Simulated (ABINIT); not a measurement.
# PbI2 (P-3m1): one start, several treatments of the self-energy

Wanted: the gap of PbI2 (P-3m1) under several approximations, with cost.

Main program and level: ABINIT 10.8.3; PBE and many-body steps on it, plane waves.

## (1) The starting structure

The structure is trigonal, space group P-3m1 (No. 164). Conventional cell: a = 4.555 Å, b = 4.555 Å, c = 6.977 Å, α = 90.00°, β = 90.00°, γ = 120.00°. Nearest to Pb lie 6 I at 3.21 Å. I has 3 Pb at 3.21 Å nearest. Farther neighbours and most contacts between anions are not listed.

Structure file:

```cif
data_structure
_symmetry_space_group_name_H-M 'P-3m1'
_symmetry_Int_Tables_number 164
_cell_length_a 4.5550
_cell_length_b 4.5550
_cell_length_c 6.9770
_cell_angle_alpha 90.000
_cell_angle_beta 90.000
_cell_angle_gamma 120.000
_cell_volume 125.36
loop_
_atom_site_label
_atom_site_type_symbol
_atom_site_symmetry_multiplicity
_atom_site_Wyckoff_symbol
_atom_site_fract_x
_atom_site_fract_y
_atom_site_fract_z
_atom_site_occupancy
Pb1 Pb 1 a 0.00000 0.00000 0.00000 1
I1 I 2 d 0.33333 0.66667 0.26500 1
```

The cell and positions come from the Crystallography Open Database and are kept as given unless a step says otherwise. Spin-orbit coupling is left out unless a step names it.

## (2) Empty states on the mesh, 3×3×2 mesh, 309 bands

This step: ABINIT 10.8.3; DFT, PBE, plane waves, norm-conserving pseudopotentials.

The sums over transitions need many empty states on a uniform mesh; this step solves for them.

File run.abi:

```
acell 3*1.0 Angstrom
rprim 
  4.554999999978 0.000000000005 0.000000000000
  -2.277499999993 3.944745714217 0.000000000000
  0.000000000000 0.000000000000 6.977000000000
ntypat 2
znucl 82 53
natom 3
typat 1 2 2
xred 
  0.000000000000 0.000000000000 0.000000000000
  0.333333333333 0.666666666667 0.265000000000
  0.666666666667 0.333333333333 0.735000000000
pp_dirpath "pseudos"
pseudos "Pb.upf, I.upf"
ecut 31
ngkpt 3 3 2
nshiftk 1
shiftk 0 0 0
kptopt 1
chksymbreak 0
iscf -2
irdden 1
istwfk *1
nband 309
nbdbuf 28
tolwfr 1e-09
nstep 60
prtvol 0
indata_prefix "in"
outdata_prefix "out"
tmpdata_prefix "tmp"
```

Run with:

```sh
$ OMP_NUM_THREADS=1 mpirun -n 8 abinit run.abi > log
```

Numbers of over 12 decimals in the logs are rounded to 6 here.

The log of the run:

```text
.Version 10.8.3 of ABINIT. v10.8.2 released Aug 2026.

 Symmetries : space group P-3 m 1 (#164); Bravais hP (primitive hexag.)
[... echo of the input left out ...]
== DATASET  1 ==================================================================
-   mpi_nproc: 8, omp_nthreads: 1 (-1 if OMP is not activated)
-    --> not optimal distribution: autoparal keyword recommended in input file <--

--- !DatasetInfo
iteration_state: {dtset: 1, }
dimensions: {natom: 3, nkpt: 6, mband: 309, nsppol: 1, nspinor: 1, nspden: 1, mpw: 7018, }
cutoff_energies: {ecut:  31.0, pawecutdg:  -1.0, }
[...]
3.39191    3.40163    3.41331    3.41331    3.45669    3.47517    3.49993    3.49993
   3.50983    3.50983    3.51642    3.51642    3.55211    3.55419    3.55421    3.57796
   3.57808    3.58429    3.63709    3.64368    3.66564
 prteigrs : prtvol=0 or 1, do not print more k-points.

== END DATASET(S) ==============================================================
================================================================================

 -outvars: echo values of variables after computation  --------
            nband         309
             nkpt           6
          spgroup         164
 [... the other variables as echoed above ...]

 Calculation completed.
```

It took 3.1 min on 8 MPI ranks of Intel Xeon Platinum 8259CL at 2.50GHz (Skylake/Cascade Lake), shared host; peak memory 0.84 GiB; 25 min of CPU time.

Numbers from this step:

| Item | Value |
| --- | --- |
| gap | 2.221 eV |
| k of the valence top | 0, 0, 0.5 |
| k of the conduction bottom | 0, 0, 0.5 |
| least direct gap | 2.221 eV |
| k points computed | 6 |
| lowest point of the top converged band, above the valence top | 89.8055 eV |

On this mesh the gap is 2.221 eV.

The density comes from a self-consistent run that is not shown.

## (3) Screening, 3×3×2 mesh, 281 bands, screening to 152.4 eV

The RPA dielectric matrix is built and inverted for each q.

This step: RPA screening on PBE, plane waves, norm-conserving pseudopotentials.

run.abi: that of step 2 with these lines changed.

```diff
@@ -21,10 +21,11 @@
 chksymbreak 0
-iscf -2
-irdden 1
 istwfk *1
-nband 309
-nbdbuf 28
-tolwfr 1e-09
-nstep 60
-prtvol 0
+occopt 1
+irdwfk 1
+optdriver 3
+nband 281
+ecuteps 5.6
+inclvkb 2
+awtr 1
+symchi 1
 indata_prefix "in"
```

The log of the run:

```text
.Version 10.8.3 of ABINIT. v10.8.2 released Aug 2026.

 Symmetries : space group P-3 m 1 (#164); Bravais hP (primitive hexag.)
[... echo of the input left out ...]
== DATASET  1 ==================================================================
-   mpi_nproc: 8, omp_nthreads: 1 (-1 if OMP is not activated)

--- !DatasetInfo
iteration_state: {dtset: 1, }
dimensions: {natom: 3, nkpt: 6, mband: 281, nsppol: 1, nspinor: 1, nspden: 1, mpw: 7018, }
cutoff_energies: {ecut:  31.0, pawecutdg:  -1.0, }
electrons: {nelect:   2.80000000E+01, charge:   0.00000000E+00, occopt:   1.00000000E+00, tsmear:   1.00000000E-02, }

 SCREENING: Calculation of the susceptibility and dielectric matrices

 Based on a program developped by R.W. Godby, V. Olevano, G. Onida, and L. Reining.
 Incorporated in ABINIT by V. Olevano, G.-M. Rignanese, and M. Torrent.
.Using double precision arithmetic ; gwpc =  8

[... cell and pseudopotentials left out ...]
--------------------------------------------------------------------------------

 ==== K-mesh for the wavefunctions ====
 Number of points in the irreducible wedge :     6
[... list of points left out ...]
 Together with 12 symmetry operations and time-reversal symmetry
 yields    18 points in the full Brillouin Zone.

 ==== Q-mesh for the screening function ====
 Number of points in the irreducible wedge :     6
[... list of points left out ...]
 Together with 12 symmetry operations and time-reversal symmetry
 yields    18 points in the full Brillouin Zone.

 setmesh: FFT mesh size selected  =    27x   27x   48
          total number of points  =        34992

 vcoul_init : cutoff-mode = AUXILIARY_FUNCTION
 q-points for optical limit:   1
     1)      0.000010    0.000020    0.000030

- screening: taking advantage of time-reversal symmetry
- Maximum band index for partially occupied states nbvw = 14
- Remaining bands to be divided among processors   nbcw = 267
- Number of bands treated by each node ~33

 Number of electrons calculated from density =   28.0000; Expected =   28.0000
 average of density, n =  0.033097
 r_s =    1.9322
 omega_plasma =   17.5488 [eV]

 calculating chi0 at frequencies [eV] :
  1    0.000000E+00    0.000000E+00
  2    0.000000E+00    1.754883E+01

--------------------------------------------------------------------------------
  q-point number  1        q = ( 0.000000, 0.000000, 0.000000) [r.l.u.]
--------------------------------------------------------------------------------
[... chi0 elements left out ...]
 For q-point:  0.000010 0.000020 0.000030
  dielectric constant =   6.1388
  dielectric constant without local fields =   7.6806

  Average fulfillment of the sum rule on Im[epsilon] for q-point    1 :    114.37  [%]
[... wings left out ...]
  q-point number  2        q = ( 0.333333, 0.000000, 0.000000) [r.l.u.]
--------------------------------------------------------------------------------
[... chi0 elements left out ...]
  Average fulfillment of the sum rule on Im[epsilon] for q-point    2 :    122.38  [%]

 [... 4 further q-points ...]
```

Run time: 75 s. Hardware: 8 MPI ranks; peak memory 2.4 GiB.

This step gave:

```yaml
eps_infinity_with_local_fields_on_this_mesh_along_the_program_s_q_direction: 6.139
the_same_without_local_fields: 7.681
plasma_frequency: 17.55 eV
plane_waves_in_the_screening_matrix: 537
```

Local fields lower ε∞ by 20 %. On a Γ-centred mesh this coarse the value itself is usually too large, while a short band sum pulls it down.

## (4) G0W0, Godby-Needs plasmon pole

The self-energy is evaluated for the states that the input lists, and the levels follow from it, in one-shot runs by the linearised quasiparticle equation.

This step: G0W0 on PBE, plane waves, norm-conserving pseudopotentials.

run.abi: that of step 3 with these lines changed.

```diff
@@ -24,8 +24,17 @@
 irdwfk 1
-optdriver 3
+optdriver 4
 nband 281
+gwcalctyp 0
+ecutsigx 31
+symsigma 1
+nkptgw 2
+kptgw 
+  0.0000000000 0.0000000000 0.5000000000
+  0.0000000000 0.0000000000 0.0000000000
+bdgw 
+  12 17
+  12 17
 ecuteps 5.6
-inclvkb 2
-awtr 1
-symchi 1
+irdscr 1
+ppmodel 1
 indata_prefix "in"
```

The log of the run:

```text
.Version 10.8.3 of ABINIT. v10.8.2 released Aug 2026.

 Symmetries : space group P-3 m 1 (#164); Bravais hP (primitive hexag.)
[... echo of the input left out ...]
== DATASET  1 ==================================================================
-   mpi_nproc: 8, omp_nthreads: 1 (-1 if OMP is not activated)

--- !DatasetInfo
iteration_state: {dtset: 1, }
dimensions: {natom: 3, nkpt: 6, mband: 281, nsppol: 1, nspinor: 1, nspden: 1, mpw: 7018, }
cutoff_energies: {ecut:  31.0, pawecutdg:  -1.0, }
electrons: {nelect:   2.80000000E+01, charge:   0.00000000E+00, occopt:   1.00000000E+00, tsmear:   1.00000000E-02, }

 SIGMA: Calculation of the GW corrections

 Based on a program developped by R.W. Godby, V. Olevano, G. Onida, and L. Reining.
 Incorporated in ABINIT by V. Olevano, G.-M. Rignanese, and M. Torrent.
.Using double precision arithmetic ; gwpc =  8

[... cell and pseudopotentials left out ...]
--------------------------------------------------------------------------------

 ==== K-mesh for the wavefunctions ====
 Number of points in the irreducible wedge :     6
[... list of points left out ...]
 Together with 12 symmetry operations and time-reversal symmetry
 yields    18 points in the full Brillouin Zone.

 ==== Q-mesh for screening function ====
 Number of points in the irreducible wedge :     6
[... list of points left out ...]
 Together with 12 symmetry operations and time-reversal symmetry
 yields    18 points in the full Brillouin Zone.

 vcoul_init : cutoff-mode = AUXILIARY_FUNCTION
 q-points for optical limit:   1
     1)      0.000010    0.000020    0.000030
 setmesh: FFT mesh size selected  =    40x   40x   72
          total number of points  =       115200

 Number of electrons calculated from density =   28.0000; Expected =   28.0000
 average of density, n =  0.033097
 r_s =    1.9322
 omega_plasma =   17.5488 [eV]

 === KS Band Gaps ===
  >>>> For spin  1
   Minimum direct gap =   2.2206 [eV], located at k-point      :   0.0000  0.0000  0.5000
   Fundamental gap    =   2.2206 [eV], Top of valence bands at :   0.0000  0.0000  0.5000
                                       Bottom of conduction at :   0.0000  0.0000  0.5000
 SIGMA fundamental parameters:
 PLASMON POLE MODEL  1
 number of plane-waves for SigmaX                 6957
 number of plane-waves for SigmaC and W            537
 number of plane-waves for wavefunctions          6957
 number of bands                                   281
 number of independent spin polarizations            1
 number of spinorial components                      1
 number of k-points in IBZ                           6
 number of q-points in IBZ                           6
 number of symmetry operations                      12
 number of k-points in BZ                           18
 number of q-points in BZ                           18
 number of frequencies for dSigma/dE                 9
 frequency step for dSigma/dE [eV]                0.25
 number of omega for Sigma on real axis              0
 max omega for Sigma on real axis  [eV]           0.00
 zcut for avoiding poles [eV]                     0.10

 EPSILON^-1 parameters (SCR file):
 dimension of the eps^-1 matrix on file            537
 dimension of the eps^-1 matrix used               537
 number of plane-waves for wavefunctions          6957
 number of bands                                   281
 number of q-points in IBZ                           6
 number of frequencies                               2
 number of real frequencies                          1
 number of imag frequencies                          1

 matrix elements of self-energy operator (all in [eV])

 Perturbative Calculation

--- !SelfEnergy_ee
iteration_state: {dtset: 1, }
kpoint     : [   0.000,    0.000,    0.500, ]
spin       : 1
KS_gap     :    2.221
QP_gap     :    2.914
Delta_QP_KS:    0.694
data: !SigmaeeData |
     Band     E0 <VxcDFT>   SigX SigC(E0)      Z dSigC/dE  Sig(E)    E-E0       E
       12   0.543 -11.450 -14.019   1.713   0.778  -0.286 -12.116  -0.666  -0.123
       13   0.543 -11.450 -14.019   1.713   0.778  -0.286 -12.116  -0.666  -0.123
       14   1.299 -11.859 -13.771   1.101   0.786  -0.273 -12.496  -0.637   0.662
       15   3.520  -8.922  -5.802  -3.050   0.808  -0.237  -8.865   0.057   3.576
       16   4.474 -10.002  -6.950  -2.971   0.801  -0.248  -9.937   0.065   4.539
       17   4.474 -10.002  -6.950  -2.971   0.801  -0.248  -9.937   0.065   4.539

--- !SelfEnergy_ee
iteration_state: {dtset: 1, }
kpoint     : [   0.000,    0.000,    0.000, ]
spin       : 1
KS_gap     :    3.170
QP_gap     :    3.948
Delta_QP_KS:    0.779
data: !SigmaeeData |
     Band     E0 <VxcDFT>   SigX SigC(E0)      Z dSigC/dE  Sig(E)    E-E0       E
[...]
15   3.762  -9.089  -5.925  -3.056   0.805  -0.242  -9.002   0.087   3.849
       16   4.664 -10.191  -7.064  -3.021   0.799  -0.251 -10.107   0.084   4.748
       17   4.664 -10.191  -7.064  -3.021   0.799  -0.251 -10.107   0.084   4.748

== END DATASET(S) ==============================================================
================================================================================

 -outvars: echo values of variables after computation  --------
           etotal      0.0000000000E+00
            nband         281
             nkpt           6
          spgroup         164
 [... the other variables as echoed above ...]

 Calculation completed.
```

Elapsed: 46 s, on 8 MPI ranks; peak memory 2.7 GiB.

Numbers from this step:

```yaml
g0w0_gap_on_the_points_computed: 2.914 eV
starting_gap_on_the_mesh: 2.221 eV
k_of_the_valence_top: 0, 0, 0.5
k_of_the_conduction_bottom: 0, 0, 0.5
z_at_the_valence_top: 0.786
z_at_the_conduction_bottom: 0.808
least_direct_g0w0_gap_on_the_computed_points: 2.914 eV
```

The gap on the mesh goes from 2.22 eV to 2.91 eV, a correction of +0.69 eV.

## (5) G0W0, Hybertsen-Louie plasmon pole

run.abi: that of step 4 with these lines changed.

```diff
@@ -38,3 +38,3 @@
 irdscr 1
-ppmodel 1
+ppmodel 2
 indata_prefix "in"
```

The log of the run:

```text
.Version 10.8.3 of ABINIT. v10.8.2 released Aug 2026.

 Symmetries : space group P-3 m 1 (#164); Bravais hP (primitive hexag.)
[... echo of the input left out ...]
== DATASET  1 ==================================================================
-   mpi_nproc: 8, omp_nthreads: 1 (-1 if OMP is not activated)

--- !DatasetInfo
iteration_state: {dtset: 1, }
dimensions: {natom: 3, nkpt: 6, mband: 281, nsppol: 1, nspinor: 1, nspden: 1, mpw: 7018, }
cutoff_energies: {ecut:  31.0, pawecutdg:  -1.0, }
electrons: {nelect:   2.80000000E+01, charge:   0.00000000E+00, occopt:   1.00000000E+00, tsmear:   1.00000000E-02, }

 SIGMA: Calculation of the GW corrections

 Based on a program developped by R.W. Godby, V. Olevano, G. Onida, and L. Reining.
 Incorporated in ABINIT by V. Olevano, G.-M. Rignanese, and M. Torrent.
.Using double precision arithmetic ; gwpc =  8

[... cell and pseudopotentials left out ...]
--------------------------------------------------------------------------------

 ==== K-mesh for the wavefunctions ====
 Number of points in the irreducible wedge :     6
[... list of points left out ...]
 Together with 12 symmetry operations and time-reversal symmetry
 yields    18 points in the full Brillouin Zone.

 ==== Q-mesh for screening function ====
 Number of points in the irreducible wedge :     6
[... list of points left out ...]
 Together with 12 symmetry operations and time-reversal symmetry
 yields    18 points in the full Brillouin Zone.

 vcoul_init : cutoff-mode = AUXILIARY_FUNCTION
 q-points for optical limit:   1
     1)      0.000010    0.000020    0.000030
 setmesh: FFT mesh size selected  =    40x   40x   72
          total number of points  =       115200

 Number of electrons calculated from density =   28.0000; Expected =   28.0000
[...]
number of omega for Sigma on real axis              0
 max omega for Sigma on real axis  [eV]           0.00
 zcut for avoiding poles [eV]                     0.10

 EPSILON^-1 parameters (SCR file):
 dimension of the eps^-1 matrix on file            537
 dimension of the eps^-1 matrix used               537
 number of plane-waves for wavefunctions          6957
 number of bands                                   281
 number of q-points in IBZ                           6
 number of frequencies                               2
 number of real frequencies                          1
 number of imag frequencies                          1

 matrix elements of self-energy operator (all in [eV])

 Perturbative Calculation

--- !SelfEnergy_ee
iteration_state: {dtset: 1, }
kpoint     : [   0.000,    0.000,    0.500, ]
spin       : 1
KS_gap     :    2.221
QP_gap     :    3.032
Delta_QP_KS:    0.811
data: !SigmaeeData |
     Band     E0 <VxcDFT>   SigX SigC(E0)      Z dSigC/dE  Sig(E)    E-E0       E
       12   0.543 -11.450 -14.019   1.473   0.820  -0.219 -12.349  -0.899  -0.356
       13   0.543 -11.450 -14.019   1.473   0.820  -0.219 -12.349  -0.899  -0.356
       14   1.299 -11.859 -13.771   0.823   0.823  -0.215 -12.755  -0.896   0.403
[...]
--- !SelfEnergy_ee
iteration_state: {dtset: 1, }
kpoint     : [   0.000,    0.000,    0.000, ]
spin       : 1
KS_gap     :    3.170
QP_gap     :    4.089
Delta_QP_KS:    0.920
data: !SigmaeeData |
     Band     E0 <VxcDFT>   SigX SigC(E0)      Z dSigC/dE  Sig(E)    E-E0       E
[...]
16   4.664 -10.191  -7.064  -3.270   0.828  -0.208 -10.310  -0.119   4.545
       17   4.664 -10.191  -7.064  -3.270   0.828  -0.208 -10.310  -0.119   4.545

== END DATASET(S) ==============================================================
================================================================================

 -outvars: echo values of variables after computation  --------
           etotal      0.0000000000E+00
            nband         281
             nkpt           6
          spgroup         164
 [... the other variables as echoed above ...]

 Calculation completed.
```

It took 46 s on 8 MPI ranks; peak memory 2.5 GiB; 6.1 min of CPU time.

This step gave:

```yaml
g0w0_gap_on_the_points_computed: 3.032 eV
starting_gap_on_the_mesh: 2.221 eV
k_of_the_valence_top: 0, 0, 0.5
k_of_the_conduction_bottom: 0, 0, 0.5
z_at_the_valence_top: 0.823
z_at_the_conduction_bottom: 0.836
least_direct_g0w0_gap_on_the_computed_points: 3.032 eV
```

Against G0W0 in ABINIT (3×3×2 mesh, 281 bands, screening to 152.4 eV, Godby-Needs plasmon pole), the gap moves by +0.118 eV.

## (6) G0W0, von der Linden-Horsch plasmon pole

run.abi: that of step 5 with these lines changed.

```diff
@@ -38,3 +38,3 @@
 irdscr 1
-ppmodel 2
+ppmodel 3
 indata_prefix "in"
```

The log of the run:

```text
.Version 10.8.3 of ABINIT. v10.8.2 released Aug 2026.

 Symmetries : space group P-3 m 1 (#164); Bravais hP (primitive hexag.)
[... echo of the input left out ...]
== DATASET  1 ==================================================================
-   mpi_nproc: 8, omp_nthreads: 1 (-1 if OMP is not activated)

--- !DatasetInfo
iteration_state: {dtset: 1, }
dimensions: {natom: 3, nkpt: 6, mband: 281, nsppol: 1, nspinor: 1, nspden: 1, mpw: 7018, }
cutoff_energies: {ecut:  31.0, pawecutdg:  -1.0, }
[...]
Band     E0 <VxcDFT>   SigX SigC(E0)      Z dSigC/dE  Sig(E)    E-E0       E
[...]
16   4.664 -10.191  -7.064  -3.321   0.847  -0.181 -10.356  -0.165   4.499
       17   4.664 -10.191  -7.064  -3.321   0.847  -0.181 -10.356  -0.165   4.499

== END DATASET(S) ==============================================================
================================================================================

 -outvars: echo values of variables after computation  --------
           etotal      0.0000000000E+00
            nband         281
             nkpt           6
          spgroup         164
 [... the other variables as echoed above ...]

 Calculation completed.
```

Elapsed: 33 s, on 8 MPI ranks; peak memory 2.3 GiB.

Numbers from this step:

| Item | Value |
| --- | --- |
| G0W0 gap on the points computed | 2.958 eV |
| starting gap on the mesh | 2.221 eV |
| k of the valence top | 0, 0, 0.5 |
| k of the conduction bottom | 0, 0, 0.5 |
| least direct G0W0 gap on the computed points | 2.958 eV |

Against G0W0 in ABINIT (3×3×2 mesh, 281 bands, screening to 152.4 eV, Godby-Needs plasmon pole), the gap moves by +0.044 eV.

(Part 1 of 3 ends here.)

[Paths, hosts, dates, memory and timing lines, banners, echoed tables and standing remarks are left out of the program output.]

[Logs are printed without paths, hosts, clocks, repeated set-up lines and the standing remarks that a program may print on its own settings, such as how far it seeks lower states.]

[Runs of the session that timed out or met a known fault of the program may be left out.]

[Hosts, paths, dates, database ids (printed as entryN), source tags and the programs' standing remarks are cut or masked in the printed files.]

[G0W0 gaps are taken among the corrected bands and points alone; a level outside them can change the order at an edge.]

[Where the unnamed code stands beside ABINIT at settings called matched, ABINIT's density can come from a denser mesh and the files from another edition; pairs whose starting gaps differed by over 0.03 eV were left out, so agreement reads better than it is.]
